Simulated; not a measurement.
# Preparing MnSO4 (Cmcm) as a host crystal, part 3 of 5

Before any defect goes in: MnSO4 (Cmcm) at rest, and how it screens a charge.

Plane-wave PAW DFT, PBEsol+U; relaxation of the host's cell and atoms (the session's first sound run).

So far. Step 3 (Dielectric tensors of the host): The principal values of the electronic dielectric tensor are 2.91, 2.97 and 2.98. The principal values of the static dielectric tensor are 6.69, 7.64 and 13.11.

### 4. Defect free supercell relaxed in its symmetry

This cell, the one that will hold the defects, is built from the relaxed host. Its coarser k-points can move the atoms a little, so it is relaxed from the symmetric sites, as the reference for the test of stability.

This step: plane-wave PAW DFT, PBEsol+U; relaxation of the defect-free supercell in its symmetry.

System of this step: MnSO4 (Cmcm). The cell holds 48 atoms: 8 Mn, 8 S and 32 O. Cell: a = 10.614 Å, b = 8.640 Å, c = 9.683 Å, α = 70.5°, β = 50.1°, γ = 59.3°.

Input file pristine.symmetric/input.yaml:

```yaml
crystal:
  lattice:
    - [0.0, 8.1165369053, 6.8390389392]
    - [5.2800318478, -1.881e-07, 6.8390391632]
    - [5.2800318478, 8.1165370934, -2.239e-07]
  atoms:
    - { symbol: Mn, position: [0.0, 0.0, 0.0], spin: 5.0 }
    - { symbol: Mn, position: [0.0, 0.0, 0.5], spin: 5.0 }
    - { symbol: Mn, position: [0.5, 0.5, 0.0], spin: 5.0 }
    - { symbol: Mn, position: [0.5, 0.5, 0.5], spin: 5.0 }
    - { symbol: Mn, position: [0.25, 0.25, 0.25], spin: -5.0 }
    - { symbol: Mn, position: [0.25, 0.25, 0.75], spin: -5.0 }
    - { symbol: Mn, position: [0.75, 0.75, 0.25], spin: -5.0 }
    - { symbol: Mn, position: [0.75, 0.75, 0.75], spin: -5.0 }
    - { symbol: S, position: [0.0511387488, 0.6988612496, 0.3011387504] }
    - { symbol: S, position: [0.0511387488, 0.6988612496, 0.8011387504] }
    - { symbol: S, position: [0.5511387488, 0.1988612496, 0.3011387504] }
    - { symbol: S, position: [0.5511387488, 0.1988612496, 0.8011387504] }
    - { symbol: S, position: [0.4488612512, 0.8011387504, 0.1988612496] }
    - { symbol: S, position: [0.4488612512, 0.8011387504, 0.6988612496] }
    - { symbol: S, position: [0.9488612512, 0.3011387504, 0.1988612496] }
    - { symbol: S, position: [0.9488612512, 0.3011387504, 0.6988612496] }
    - { symbol: O, position: [0.0101486297, 0.2398513668, 0.0286231505] }
    - { symbol: O, position: [0.0101486297, 0.2398513668, 0.5286231505] }
    - { symbol: O, position: [0.5101486297, 0.7398513668, 0.0286231505] }
    - { symbol: O, position: [0.5101486297, 0.7398513668, 0.5286231505] }
    - { symbol: O, position: [0.4898513703, 0.2601486332, 0.4713768495] }
    - { symbol: O, position: [0.4898513703, 0.2601486332, 0.9713768495] }
    - { symbol: O, position: [0.9898513703, 0.7601486332, 0.4713768495] }
    - { symbol: O, position: [0.9898513703, 0.7601486332, 0.9713768495] }
    - { symbol: O, position: [0.2213768531, 0.5286231505, 0.2398513668] }
    - { symbol: O, position: [0.2213768531, 0.5286231505, 0.7398513668] }
    - { symbol: O, position: [0.7213768531, 0.0286231505, 0.2398513668] }
    - { symbol: O, position: [0.7213768531, 0.0286231505, 0.7398513668] }
    - { symbol: O, position: [0.2786231469, 0.9713768495, 0.2601486332] }
    - { symbol: O, position: [0.2786231469, 0.9713768495, 0.7601486332] }
    - { symbol: O, position: [0.7786231469, 0.4713768495, 0.2601486332] }
    - { symbol: O, position: [0.7786231469, 0.4713768495, 0.7601486332] }
    - { symbol: O, position: [0.0882007512, 0.3417447592, 0.1582552408] }
    - { symbol: O, position: [0.0882007512, 0.3417447592, 0.6582552408] }
    - { symbol: O, position: [0.5882007512, 0.8417447592, 0.1582552408] }
    - { symbol: O, position: [0.5882007512, 0.8417447592, 0.6582552408] }
    - { symbol: O, position: [0.0917447479, 0.8382007453, 0.1617992547] }
    - { symbol: O, position: [0.0917447479, 0.8382007453, 0.6617992547] }
    - { symbol: O, position: [0.5917447479, 0.3382007453, 0.1617992547] }
    - { symbol: O, position: [0.5917447479, 0.3382007453, 0.6617992547] }
    - { symbol: O, position: [0.4117992488, 0.1582552408, 0.3417447592] }
    - { symbol: O, position: [0.4117992488, 0.1582552408, 0.8417447592] }
    - { symbol: O, position: [0.9117992488, 0.6582552408, 0.3417447592] }
    - { symbol: O, position: [0.9117992488, 0.6582552408, 0.8417447592] }
    - { symbol: O, position: [0.4082552521, 0.6617992547, 0.3382007453] }
    - { symbol: O, position: [0.4082552521, 0.6617992547, 0.8382007453] }
    - { symbol: O, position: [0.9082552521, 0.1617992547, 0.3382007453] }
    - { symbol: O, position: [0.9082552521, 0.1617992547, 0.8382007453] }
magnetization:
  spin_polarized: true
  initial_magnetization: 0
  spin_locking: { lock_magnetization: hard }
basis:
  ecutwfc: 420
  xc_grid: 2
hamiltonian:
  xc: pbesol
  hubbard: { sites: [{ species: Mn, l: d, u_eff: 4.0 }] }
kpoints:
  mp_grid: { grid: [1, 1, 1] }
scf:
  occupations: { method: fermi_dirac, width: 0.01 }
  max_iter: 100
  lower_state_search: "off"
output:
  forces: true
relax:
  f_tol: 0.015
  max_steps: 60
  escape_saddle: false
checkpoint:
  write: "../pristine.symmetric.run"
  compress: false
  write_wavefunctions: false
  write_every: 100000
```

Launch:

```console
> dft run input.yaml --threads 8 --pin off --max-ram 17899MiB --backend cpu --events-out ev --progress --plain --runs-dir out
```

Numbers of over 12 decimals in the logs are rounded to 6 here.

What it wrote:

```text
[...]
Crystal: 48 atoms, lattice volume = 586.182 Å³
Basis set: ecut = 420 eV, 11425 PW (Γ), exchange–correlation on 144×120×144 points (8 copies of the dense FFT grid, shifted against one another)
Bands: 228, of which v1, the nominal top of the filled ones, is band 180 counted from 1 (179 counted from 0)
Symmetry: 16 space group operations
[...]
k-points: 1
[...]
Starting moments: Σ|m| = 40 μB on 8 of 48 sites
[...]
SCF iter   1: F=—  HF=-56030.504759 eV  |F-HF|=—  |Δ(HF+E_count)|=         —  Δρ=2.22e-1 (↑2.22e-1 ↓2.22e-1)  dr2=1.08e3  dr2_m=7.27e1  M=-0.000 μB ∫|m|=17.433 μB  β_m=0.30  ethr=3.10e-3  ⟨swp⟩=5.0  Hψ=1764  notcnv=0  defer=38
[...]
SCF iter  11: F=-55960.245826 eV  HF=-55960.245824 eV  |F-HF|=1.92e-6  |Δ(HF+E_count)|=   1.70e-5  Δρ=5.74e-6 (↑5.71e-6 ↓5.74e-6)  dr2=1.04e-6  dr2_m=5.86e-9  M=0.000 μB ∫|m|=39.201 μB  ethr=1.56e-9  ⟨swp⟩=4.0  Hψ=1286  notcnv=0
SCF 1 converged in 11 iterations: F = -55960.245826 eV  dr2 = 1.04e-6
[...]
relax step   1: F+E_penalty+E_count = -55960.24582582 eV  Δ(F+E_penalty+E_count) = +0.000e0 eV  max|allowed force component| = 3.100e-2 eV/Å  Δτ_max = 0.0000 Å  (11 SCF iters, dr2 threshold 5.63e-6 eV, accepted)
[...]
relax step   2: F+E_penalty+E_count = -55960.24611339 eV  Δ(F+E_penalty+E_count) = -2.876e-4 eV  max|allowed force component| = 1.813e-2 eV/Å  Δτ_max = 0.0006 Å  (5 SCF iters, accepted)
SCF iter   1: F=—  HF=-55960.247306 eV  |F-HF|=—  |Δ(HF+E_count)|=         —  Δρ=1.21e-4 (↑1.21e-4 ↓1.21e-4)  dr2=1.43e-4  dr2_m=2.21e-7  M=0.000 μB ∫|m|=39.203 μB  β_m=0.30  ethr=5.55e-7  ⟨swp⟩=4.0  Hψ=963  notcnv=0  defer=84
[...]
SCF iter   5: F=-55960.246342 eV  HF=-55960.246342 eV  |F-HF|=1.03e-8  |Δ(HF+E_count)|=   2.75e-8  Δρ=1.51e-6 (↑1.51e-6 ↓1.47e-6)  dr2=5.61e-8  dr2_m=9.49e-11  M=0.000 μB ∫|m|=39.203 μB  ethr=2.78e-11  ⟨swp⟩=4.0  Hψ=1186  notcnv=0
SCF 3 converged in 5 iterations: F = -55960.246342 eV  dr2 = 5.61e-8
relax step   3: F+E_penalty+E_count = -55960.24634201 eV  Δ(F+E_penalty+E_count) = -2.286e-4 eV  max|allowed force component| = 3.798e-3 eV/Å  Δτ_max = 0.0012 Å  (5 SCF iters, accepted)
SCF converged after 5 iterations
Magnetization: 0.0000 μB (180.0000 up, 180.0000 down)
Absolute magnetization: 39.2104 μB (∫|ρ↑−ρ↓|, with the PAW one-centre terms)
[...]
Per-site moments (μB) at R_I (Å): [(4.206265, 0.871623), (4.206265, 0.871623), (4.206265, 0.871623), [... 45 left out ...]
Free energy (F): -55960.246342 eV
[...]
Internal energy: -55960.246342 eV  (E = F + TS)
E sigma→0 (E₀):  -55960.246342 eV
Fermi energy:    7.564197 (↑ 7.564201, ↓ 7.564194) eV
[...]
--- Forces (eV/Å), atoms counted from 1 ---
  atom   1  Mn     0.00000000     0.00000000    -0.00000000
  atom   2  Mn     0.00000000     0.00000000     0.00000000
  atom   3  Mn    -0.00000000     0.00000000    -0.00000000
  atom   4  Mn    -0.00000000     0.00000000    -0.00000000
  atom   5  Mn    -0.00000000    -0.00000000     0.00000000
  atom   6  Mn     0.00000000     0.00000000    -0.00000000
  atom   7  Mn     0.00000000     0.00000000     0.00000000
  atom   8  Mn    -0.00000000     0.00000000    -0.00000000
  atom   9  S     -0.00000000    -0.00129647     0.00002027
  atom  10  S     -0.00000000    -0.00129647     0.00002027
  atom  11  S     -0.00000000    -0.00129647     0.00002027
  atom  12  S     -0.00000000    -0.00129647     0.00002027
  atom  13  S      0.00000000     0.00129647    -0.00002027
  atom  14  S      0.00000000     0.00129647    -0.00002027
  atom  15  S      0.00000000     0.00129647    -0.00002027
  atom  16  S      0.00000000     0.00129647    -0.00002027
  atom  17  O     -0.00379799     0.00107843     0.00001244
  atom  18  O     -0.00379799     0.00107843     0.00001244
  atom  19  O     -0.00379799     0.00107843     0.00001244
  atom  20  O     -0.00379799     0.00107843     0.00001244
  atom  21  O      0.00379799    -0.00107843    -0.00001244
  atom  22  O      0.00379799    -0.00107843    -0.00001244
  atom  23  O      0.00379799    -0.00107843    -0.00001244
  atom  24  O      0.00379799    -0.00107843    -0.00001244
  atom  25  O     -0.00379799    -0.00107843    -0.00001244
  atom  26  O     -0.00379799    -0.00107843    -0.00001244
  atom  27  O     -0.00379799    -0.00107843    -0.00001244
  atom  28  O     -0.00379799    -0.00107843    -0.00001244
  atom  29  O      0.00379799     0.00107843     0.00001244
  atom  30  O      0.00379799     0.00107843     0.00001244
  atom  31  O      0.00379799     0.00107843     0.00001244
  atom  32  O      0.00379799     0.00107843     0.00001244
  atom  33  O     -0.00000000    -0.00166191     0.00029519
  atom  34  O     -0.00000000    -0.00166191     0.00029519
  atom  35  O     -0.00000000    -0.00166191     0.00029519
  atom  36  O     -0.00000000    -0.00166191     0.00029519
  atom  37  O     -0.00000000     0.00167952     0.00027480
  atom  38  O     -0.00000000     0.00167952     0.00027480
  atom  39  O     -0.00000000     0.00167952     0.00027480
  atom  40  O     -0.00000000     0.00167952     0.00027480
  atom  41  O      0.00000000     0.00166191    -0.00029519
  atom  42  O      0.00000000     0.00166191    -0.00029519
  atom  43  O      0.00000000     0.00166191    -0.00029519
  atom  44  O      0.00000000     0.00166191    -0.00029519
  atom  45  O      0.00000000    -0.00167952    -0.00027480
  atom  46  O      0.00000000    -0.00167952    -0.00027480
  atom  47  O      0.00000000    -0.00167952    -0.00027480
  atom  48  O      0.00000000    -0.00167952    -0.00027480
  max |Σ_I F_I| component: 1.73e-18 eV/Å
Occupation matrices written to <dir>
--- Relaxed structure (3 steps of the walk, 3 accepted, 0 SCFs on fresh bases) ---
  F+E_penalty+E_count = -55960.24634201 eV   max|allowed force component| = 3.798e-3 eV/Å
  atoms:
    - { symbol: Mn, position: [0, 0, 0] }
    - { symbol: Mn, position: [2.8248201375073644e-18, -6.455221547412772e-18, 0.5] }
    - { symbol: Mn, position: [0.5, 0.5, 0.0] }
    - { symbol: Mn, position: [0.5, 0.500000, 0.5] }
    - { symbol: Mn, position: [0.25, 0.250000, 0.25] }
    - { symbol: Mn, position: [0.250000, 0.25, 0.750000] }
    - { symbol: Mn, position: [0.750000, 0.750000, 0.250000] }
    - { symbol: Mn, position: [0.75, 0.75, 0.75] }
    - { symbol: S, position: [0.051086, 0.698914, 0.301086] }
    - { symbol: S, position: [0.051086, 0.698914, 0.801086] }
    - { symbol: S, position: [0.551086, 0.198914, 0.301086] }
    - { symbol: S, position: [0.551086, 0.198914, 0.801086] }
    - { symbol: S, position: [0.448914, 0.801086, 0.198914] }
    - { symbol: S, position: [0.448914, 0.801086, 0.698914] }
    - { symbol: S, position: [0.948914, 0.301086, 0.198914] }
    - { symbol: S, position: [0.948914, 0.301086, 0.698914] }
    - { symbol: O, position: [0.010199, 0.239801, 0.028775] }
    - { symbol: O, position: [0.010199, 0.239801, 0.528775] }
    - { symbol: O, position: [0.510199, 0.739801, 0.028775] }
    - { symbol: O, position: [0.510199, 0.739801, 0.528775] }
    - { symbol: O, position: [0.489801, 0.260199, 0.471225] }
    - { symbol: O, position: [0.489801, 0.260199, 0.971225] }
    - { symbol: O, position: [0.989801, 0.760199, 0.471225] }
    - { symbol: O, position: [0.989801, 0.760199, 0.971225] }
    - { symbol: O, position: [0.221225, 0.528775, 0.239801] }
    - { symbol: O, position: [0.221225, 0.528775, 0.739801] }
    - { symbol: O, position: [0.721225, 0.028775, 0.239801] }
    - { symbol: O, position: [0.721225, 0.028775, 0.739801] }
    - { symbol: O, position: [0.278775, 0.971225, 0.260199] }
    - { symbol: O, position: [0.278775, 0.971225, 0.760199] }
    - { symbol: O, position: [0.778775, 0.471225, 0.260199] }
    - { symbol: O, position: [0.778775, 0.471225, 0.760199] }
    - { symbol: O, position: [0.088233, 0.341808, 0.158192] }
    - { symbol: O, position: [0.088233, 0.341808, 0.658192] }
    - { symbol: O, position: [0.588233, 0.841808, 0.158192] }
    - { symbol: O, position: [0.588233, 0.841808, 0.658192] }
    - { symbol: O, position: [0.091808, 0.838234, 0.161766] }
    - { symbol: O, position: [0.091808, 0.838234, 0.661766] }
    - { symbol: O, position: [0.591808, 0.338234, 0.161766] }
    - { symbol: O, position: [0.591808, 0.338234, 0.661766] }
    - { symbol: O, position: [0.411767, 0.158192, 0.341808] }
    - { symbol: O, position: [0.411767, 0.158192, 0.841808] }
    - { symbol: O, position: [0.911767, 0.658192, 0.341808] }
    - { symbol: O, position: [0.911767, 0.658192, 0.841808] }
    - { symbol: O, position: [0.408192, 0.661766, 0.338234] }
    - { symbol: O, position: [0.408192, 0.661766, 0.838234] }
    - { symbol: O, position: [0.908192, 0.161766, 0.338234] }
    - { symbol: O, position: [0.908192, 0.161766, 0.838234] }
```

The job ended after 10 s (8 threads of Arm Neoverse V2, shared host; peak memory 1.2 GiB).

Hardly anything moved in the relaxation; the energy changed by under 0.2 meV an atom.

This step gave:

```
integral of the absolute spin density : 39.21 μB
spin contamination                    : 20.00
```

Site moment by element, in μB:

```csv
element,atoms,mean,spread (r.m.s.),least,largest
Mn,8,0.00,4.21,-4.21,4.21
S,8,0.00,0.00,0.00,0.00
O,32,0.00,0.00,-0.01,0.01
```

The atoms farthest from the mean of their element:

```csv
atom,"x, y, z (Å)",site moment (μB)
Mn1,"0.00, 0.00, 0.00",4.21
Mn2,"2.64, 4.06, 0.00",4.21
Mn3,"2.64, 4.06, 6.84",4.21
Mn4,"5.28, 8.12, 6.84",4.21
Mn5,"2.64, 4.06, 3.42",-4.21
Mn6,"5.28, 8.12, 3.42",-4.21
Mn7,"5.28, 8.12, 10.26",-4.21
Mn8,"7.92, 12.17, 10.26",-4.21
```

(Continued in part 4 of 5.)

[Logs are printed without paths, hosts, clocks, repeated set-up lines and the standing remarks that a program may print on its own settings, such as how far it seeks lower states.]

[Hosts, paths, dates, database ids (printed as entryN), source tags and the programs' standing remarks are cut or masked in the printed files.]

[Runs of the host that timed out are not shown.]

[For some hosts the program warned that the k-mesh of the response run may be too coarse for force constants and the static dielectric constant; such warnings are not always shown.]
